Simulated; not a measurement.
# Preparing CdSe (P6_3mc) as a host crystal

Before any defect goes in: CdSe (P6_3mc) at rest, and how it screens a charge.

Method: plane-wave PAW DFT, r2SCAN; relaxation of the host's cell and atoms; PAW set soft_1, in the first sound run; inputs show where later runs differ.

Report form: the programs' logs are mostly left out.

**1. Starting point**

It takes space group P6_3mc (No. 186, hexagonal). The conventional cell has a = 4.300 Å, b = 4.300 Å, c = 7.000 Å, α = 90.00°, β = 90.00°, γ = 120.00°. Nearest to Cd lie 4 Se at 2.63 Å. Nearest to Se lie 4 Cd at 2.63 Å. Farther neighbours and most contacts between anions are not listed.

**2. Host cell relaxation**

Lattice and positions are set free, within the symmetry that the program keeps.

File cell/input.yaml:

```yaml
crystal:
  lattice:
    - [4.3, 0.0, 0.0]
    - [-2.15, 3.7239092, 0.0]
    - [0.0, 0.0, 7.0]
  atoms:
    - { symbol: Cd, position: [0.333333, 0.666667, 0.0] }
    - { symbol: Cd, position: [0.666667, 0.333333, 0.5] }
    - { symbol: Se, position: [0.333333, 0.666667, 0.376] }
    - { symbol: Se, position: [0.666667, 0.333333, 0.876] }
basis:
  ecutwfc: 500
  xc_grid: 2
hamiltonian:
  xc: r2scan
  pseudopotentials: { kind: paw, paw: { folder: soft_1 } }
kpoints:
  mp_grid: { grid: [8, 8, 4] }
scf:
  occupations: { method: fixed }
  max_iter: 100
relax:
  f_tol: 0.005
  max_steps: 60
  cell: {}
output:
  forces: true
  stress: true
checkpoint:
  write: "../cell.run"
  compress: false
  write_wavefunctions: false
  write_every: 100000
```

On the command line:

```bash
$ dft run input.yaml --threads 32 --pin off --max-ram 56524MiB --backend cuda --events-out ev --progress --plain --runs-dir out --max-vram 78GiB
```

It took 2.5 s on 1 × NVIDIA GB200 with 32 threads of Arm Neoverse V2, shared host; peak memory 1.1 GiB.

Relaxation path:

| step | energy less that of the first step (eV) | largest force component (eV/Å) | pressure (GPa) | volume (Å³) |
| --- | --- | --- | --- | --- |
| 1 | 0.0000 | 0.0087 | 1.63 | 112.09 |
| 2 | -0.0124 | 0.0010 | -0.61 | 116.88 |
| 3 | -0.0156 | 0.0006 | -0.03 | 115.53 |
| 4* | -0.0168 | 0.0006 | -0.03 | 115.53 |

Relaxation steps marked * repeat the geometry before them on a plane-wave basis chosen anew for their cell, so energy and pressure can jump there.

| conventional cell, symmetrised | before | after | change |
| --- | --- | --- | --- |
| a (Å) | 4.300 | 4.341 | +1.0 % |
| b (Å) | 4.300 | 4.341 | +1.0 % |
| c (Å) | 7.000 | 7.080 | +1.1 % |
| volume (Å³/atom) | 28.02 | 28.88 | +3.1 % |

Final coordinates:

```xyz
4
Lattice="4.3409 0.0000 0.0000 -2.1704 3.7593 0.0000 0.0000 0.0000 7.0797" Properties=species:S:1:pos:R:3 pbc="T T T"
Cd    0.0000    2.5062    0.0004
Cd    2.1704    1.2531    3.5402
Se    0.0000    2.5062    2.6615
Se    2.1704    1.2531    6.2014
```

This step gave:

| Item | Value |
| --- | --- |
| pressure | -0.03080 GPa |

The relaxation ends with a largest force component of 5.9e-4 eV/Å and a pressure of -0.03 GPa.

**3. Dielectric tensors of the host**

The response to a uniform electric field gives the electronic dielectric tensor.

This step: plane-wave PAW DFPT, PBEsol; dielectric tensors, Born charges and zone-centre modes of the host; PAW set soft_1.

File eps/input.yaml:

```yaml
crystal:
  lattice:
    - [4.3408983867, 0.0, 0.0]
    - [-2.1704491933, 3.7593282781, 0.0]
    - [0.0, 0.0, 7.0796634709]
  atoms:
    - { symbol: Cd, position: [0.3333333333, 0.6666666667, 5.72239e-05] }
    - { symbol: Cd, position: [0.6666666667, 0.3333333333, 0.5000572239] }
    - { symbol: Se, position: [0.3333333333, 0.6666666667, 0.3759427761] }
    - { symbol: Se, position: [0.6666666667, 0.3333333333, 0.8759427761] }
basis:
  ecutwfc: 420
hamiltonian:
  xc: pbesol
  pseudopotentials: { kind: paw, paw: { folder: soft_1 }, xc_functional: pbe }
kpoints:
  mp_grid: { grid: [6, 6, 4] }
scf:
  occupations: { method: fixed }
  max_iter: 100
phonons:
  method: dfpt
  dielectric: true
  rigid_motions: translations
```

Elapsed: 17 s, on 1 × NVIDIA GB200 with 32 threads; peak memory 5.4 GiB.

Electronic dielectric tensor:

```
8.02 0.00 0.00
0.00 8.02 0.00
0.00 0.00 8.09
```

Static dielectric tensor:

```
11.43  0.00  0.00
 0.00 11.43  0.00
 0.00  0.00 12.09
```

The principal values of the electronic dielectric tensor are 8.02, 8.02 and 8.09. The principal values of the static dielectric tensor are 11.43, 11.43 and 12.09.

**4. Primitive cell on a dense mesh**

A dense mesh gives the host's converged energy, against which the supercell's sampling is tested.

This step: plane-wave PAW DFT, r2SCAN; single point of the host's primitive cell on a dense mesh; PAW set soft_1.

File dense/input.yaml:

```yaml
crystal:
  lattice:
    - [4.3408983867, 0.0, 0.0]
    - [-2.1704491933, 3.7593282781, 0.0]
    - [0.0, 0.0, 7.0796634709]
  atoms:
    - { symbol: Cd, position: [0.3333333333, 0.6666666667, 5.72239e-05] }
    - { symbol: Cd, position: [0.6666666667, 0.3333333333, 0.5000572239] }
    - { symbol: Se, position: [0.3333333333, 0.6666666667, 0.3759427761] }
    - { symbol: Se, position: [0.6666666667, 0.3333333333, 0.8759427761] }
basis:
  ecutwfc: 500
  xc_grid: 2
hamiltonian:
  xc: r2scan
  pseudopotentials: { kind: paw, paw: { folder: soft_1 } }
kpoints:
  mp_grid: { grid: [8, 8, 4] }
scf:
  occupations: { method: fermi_dirac, width: 0.01 }
  max_iter: 80
```

Wall time 2 s (1 × NVIDIA GB200 with 32 threads); peak memory 0.97 GiB; 2.8 s of CPU time.

**5. Self-consistent run**

This step: plane-wave PAW DFT, r2SCAN; single point of the defect-free supercell, a test of its k-points; PAW set soft_1.

System of this step: CdSe (P6_3mc). The cell holds 72 atoms: 36 Cd and 36 Se. Its edges and angles: a = 13.023 Å, b = 13.023 Å, c = 14.159 Å, α = 90.0°, β = 90.0°, γ = 120.0°.

File pristine.sampling/input.yaml:

```yaml
crystal:
  lattice:
    - [13.02269516, 0.0, 0.0]
    - [-6.51134758, 11.2779848343, 0.0]
    - [0.0, 0.0, 14.1593269417]
  atoms:
    - { symbol: Cd, position: [0.1111111111, 0.2222222222, 2.8612e-05] }
    - { symbol: Cd, position: [0.2222222222, 0.1111111111, 0.250028612] }
    - { symbol: Se, position: [0.1111111111, 0.2222222222, 0.187971388] }
    - { symbol: Se, position: [0.2222222222, 0.1111111111, 0.437971388] }
    - { symbol: Cd, position: [0.1111111111, 0.2222222222, 0.500028612] }
    - { symbol: Cd, position: [0.2222222222, 0.1111111111, 0.7500286119] }
    - { symbol: Se, position: [0.1111111111, 0.2222222222, 0.687971388] }
    - { symbol: Se, position: [0.2222222222, 0.1111111111, 0.937971388] }
[... 60 atom lines left out ...]
    - { symbol: Cd, position: [0.7777777778, 0.8888888889, 0.500028612] }
    - { symbol: Cd, position: [0.8888888889, 0.7777777778, 0.7500286119] }
    - { symbol: Se, position: [0.7777777778, 0.8888888889, 0.687971388] }
    - { symbol: Se, position: [0.8888888889, 0.7777777778, 0.937971388] }
basis:
  ecutwfc: 500
  xc_grid: 2
hamiltonian:
  xc: r2scan
  pseudopotentials: { kind: paw, paw: { folder: soft_1 } }
kpoints:
  mp_grid: { grid: [1, 1, 1], shift: [0.25, 0.25, 0.25] }
scf:
  occupations: { method: fermi_dirac, width: 0.01 }
  max_iter: 80
```

Wall time 3 s (1 × NVIDIA GB200 with 32 threads); peak memory 1.6 GiB; 5.2 s of CPU time.

Numbers from this step:

```yaml
energy_over_dense_mesh: -0.01374 eV/atom
```

**6. Defect free supercell relaxed from its symmetric sites**

This cell, the one that will hold the defects, is built from the relaxed host. Its coarser k-points can move the atoms a little, so it is relaxed from the symmetric sites, as the reference for the test of stability.

This step: plane-wave PAW DFT, r2SCAN; relaxation of the defect-free supercell from its symmetric sites; PAW set soft_1.

pristine.symmetric/input.yaml, as its differences from pristine.sampling/input.yaml of step 5:

```diff
@@ -89 +89,12 @@
   max_iter: 80
+output:
+  forces: true
+relax:
+  f_tol: 0.01
+  max_steps: 60
+  escape_saddle: false
+checkpoint:
+  write: "../pristine.symmetric.run"
+  compress: false
+  write_wavefunctions: false
+  write_every: 100000
```

Wall time 5.3 s (1 × NVIDIA GB200 with 32 threads); peak memory 1.6 GiB; 12 s of CPU time.

The steps of the relaxation:

| step | energy less that of the first step (eV) | largest force component (eV/Å) |
| --- | --- | --- |
| 1 | 0.0000 | 0.0176 |
| 2 | -0.0034 | 0.0026 |

First to last step the energy falls by 0.003 eV; the largest move, 0.008 Å, is that of Cd61 and 34 other atoms alike.

**7. Defect free supercell relaxed from displaced atoms**

This step: plane-wave PAW DFT, r2SCAN; relaxation of the defect-free supercell from random displacements, a test of the host's stability; PAW set soft_1.

pristine.rattled/input.yaml, as its differences from pristine.symmetric/input.yaml of step 6:

```diff
@@ -93,6 +93,6 @@
   f_tol: 0.01
-  max_steps: 60
-  escape_saddle: false
+  max_steps: 120
+  random_displacement: { amplitude: 0.08, seed: 6103 }
 checkpoint:
-  write: "../pristine.symmetric.run"
+  write: "../pristine.rattled.run"
   compress: false
```

The job ended after 13 s (1 × NVIDIA GB200 with 32 threads; peak memory 1.7 GiB; 27 s of CPU time).

The steps of the relaxation:

| step | energy less that of the first step (eV) | largest force component (eV/Å) |
| --- | --- | --- |
| 1 | 0.0000 | 0.9928 |
| 2 | -0.9396 | 0.7607 |
| 3 | -1.3618 | 0.0192 |
| 4 | -1.3618 | 0.0189 |
| 5 | -1.3619 | 0.0222 |
| 6 | -1.3636 | 0.0048 |
| 7 | -1.3636 | 0.0048 |

The atoms that moved most (Å, from the sites as typed, ahead of the random displacement, the mean shift of all atoms taken out):

| atom | dx | dy | dz | length |
| --- | --- | --- | --- | --- |
| Cd22 | 0.013 | -0.007 | -0.003 | 0.015 |
| Cd66 | 0.014 | -0.006 | -0.002 | 0.015 |
| Cd25 | -0.013 | 0.007 | -0.001 | 0.015 |
| Cd5 | -0.012 | 0.008 | -0.002 | 0.015 |
| Cd46 | 0.013 | -0.006 | -0.001 | 0.014 |
| Cd1 | -0.012 | 0.007 | -0.001 | 0.014 |
| Cd38 | 0.012 | -0.006 | -0.003 | 0.014 |
| Cd29 | -0.012 | 0.006 | -0.004 | 0.014 |

The relaxation ends 19 meV an atom lower than the displaced start, with a largest force component of 0.0048 eV/Å.

**8. Results**

```json
{
 "primitive cell vectors, lengths": "4.341, 4.341, 7.080 Å",
 "electronic dielectric constant": "principal values (8.02, 8.02, 8.09)",
 "static dielectric constant": "principal values (11.43, 11.43, 12.09)",
 "gap on the k-mesh of the response run (PBEsol)": "0.48 eV",
 "supercell relaxed in its symmetry less the displaced and relaxed one": "0.000 eV",
 "energy an atom at one point at (¼, ¼, ¼) less that on the dense mesh": "-0.014 eV"
}
```

In words: Step 7: The energy fell by 1.364 eV from the randomly displaced start; against the sites as typed, Cd22 ends farthest off, by 0.02 Å, once the mean shift is taken out. The displaced cell ends within 0.01 eV of the symmetric one relaxed in its symmetry, so no lower structure shows in this supercell. The k-mesh can miss the band edges, so this gap is an upper bound at this level. All at zero temperature.

[Logs are printed without paths, hosts, clocks, repeated set-up lines and the standing remarks that a program may print on its own settings, such as how far it seeks lower states.]

[Hosts, paths, dates, database ids (printed as entryN), source tags and the programs' standing remarks are cut or masked in the printed files.]

[Runs of the host that timed out are not shown.]

[For some hosts the program warned that the k-mesh of the response run may be too coarse for force constants and the static dielectric constant; such warnings are not always shown.]

[The program warned that the k-mesh of a response run behind this text may be too coarse: force constants, and the static dielectric constant and all else formed from them, are not shown converged.]
